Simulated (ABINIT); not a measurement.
Computed results, one entry a study.

Germanium (Fd-3m): from the cell to the phonon bands. The structure is cubic, space group Fd-3m (No. 227). Conventional cell: a = 5.581 Å, b = 5.581 Å, c = 5.581 Å, α = 90.00°, β = 90.00°, γ = 90.00°. Nearest to Ge lie 4 Ge at 2.42 Å. The calculation used DFT LDA, scalar-relativistic, plane waves, HGH norm-conserving pseudopotentials in ABINIT 10.8.3, with cutoff 20 Ha, 12×12×12 k-mesh, nonlocal form spherical harmonics, Gaussian occupations, smearing width 0.01 Ha, tolvrs 1.00e-10, 4×4×4 q-mesh in one of its runs. The space group after relaxation is Fd-3m. The volume per atom is 21.7 Å³, the gap on the k-mesh is 0.271 eV and the highest optical zone-centre mode (no LO-TO term) is 292.5 cm⁻¹. The q mesh is 4×4×4, the lowest mode on the q mesh (acoustic ones at the zone centre apart) is 53.3 cm⁻¹ and the zero-point energy per atom is 35.2 meV. The heat capacity at 300 K is 23.0 J/(mol atoms K). The vibrational entropy at 300 K is 31.6 J/(mol atoms K). The imaginary modes on the q mesh are none. Germanium (Fd-3m) is dynamically stable on the 4×4×4 mesh; its spectrum reaches 293 cm⁻¹. At the LDA level the optical modes of Germanium (Fd-3m) at the zone centre lie at 293 cm⁻¹. The program's warnings: Pseudopotential file pspxc: 1, not equal TO input ixc: 7 
 and ASR/=0 not allowed with q/=0 => ASR reset to 0 locally 
. A gap of 0.27 eV stands on the final mesh although smearing was kept, so ε∞, Born charges and the LO-TO term are missing. These are harmonic frequencies at zero temperature: anharmonic shifts and linewidths and thermal expansion are left out. The HGH files keep few electrons and have no core correction, which is cheap but rough for Ge. In a metal the frequencies hang on the k mesh and the smearing, most of all near Kohn anomalies.

```xyz
2
Lattice="-2.7905 0.0000 2.7905 0.0000 2.7905 2.7905 -2.7905 2.7905 0.0000" Properties=species:S:1:pos:R:3 pbc="T T T"
Ge   -2.7905    2.7905    2.7905
Ge   -1.3953    1.3953    1.3953
```

Wall times in the study that this comes from, which may hold more runs than are used here (ABINIT, LDA, Ge, 2 atoms), on shared hosts:

| run | k-mesh | cutoff | q-mesh | hardware | wall time |
| --- | --- | --- | --- | --- | --- |
| single point | 6×6×6 | 20 Ha | – | 16 MPI ranks of Arm Neoverse V2 | 0.9 s |
| relax cell and atoms | 12×12×12 | 26 Ha | – | 16 MPI ranks of Arm Neoverse V2 | 12 s |
| single point | 12×12×12 | 20 Ha | – | 16 MPI ranks of Arm Neoverse V2 | 2 s |
| zone-centre linear response | 12×12×12 | 20 Ha | – | 16 MPI ranks of Arm Neoverse V2 | 8.1 s |
| phonons by linear response | 12×12×12 | 20 Ha | 4×4×4 | 16 MPI ranks of Arm Neoverse V2 | 5.9 min |
| phonon dispersion | 12×12×12 | 20 Ha | 4×4×4 | 1 thread of Arm Neoverse V2 | 0.54 s |
| phonon density of states | 12×12×12 | 20 Ha | 4×4×4 | 1 thread of Arm Neoverse V2 | 0.65 s |

Each time is that of one step. Some steps read the files of earlier runs, which need not all be listed here.

[Host names and launcher messages were left out of these logs when they were recorded.]

[Logs are printed without paths, hosts, clocks, repeated set-up lines and the standing remarks that a program may print on its own settings, such as how far it seeks lower states.]

[Hosts, paths, dates, database ids (printed as entryN), source tags and the programs' standing remarks are cut or masked in the printed files.]
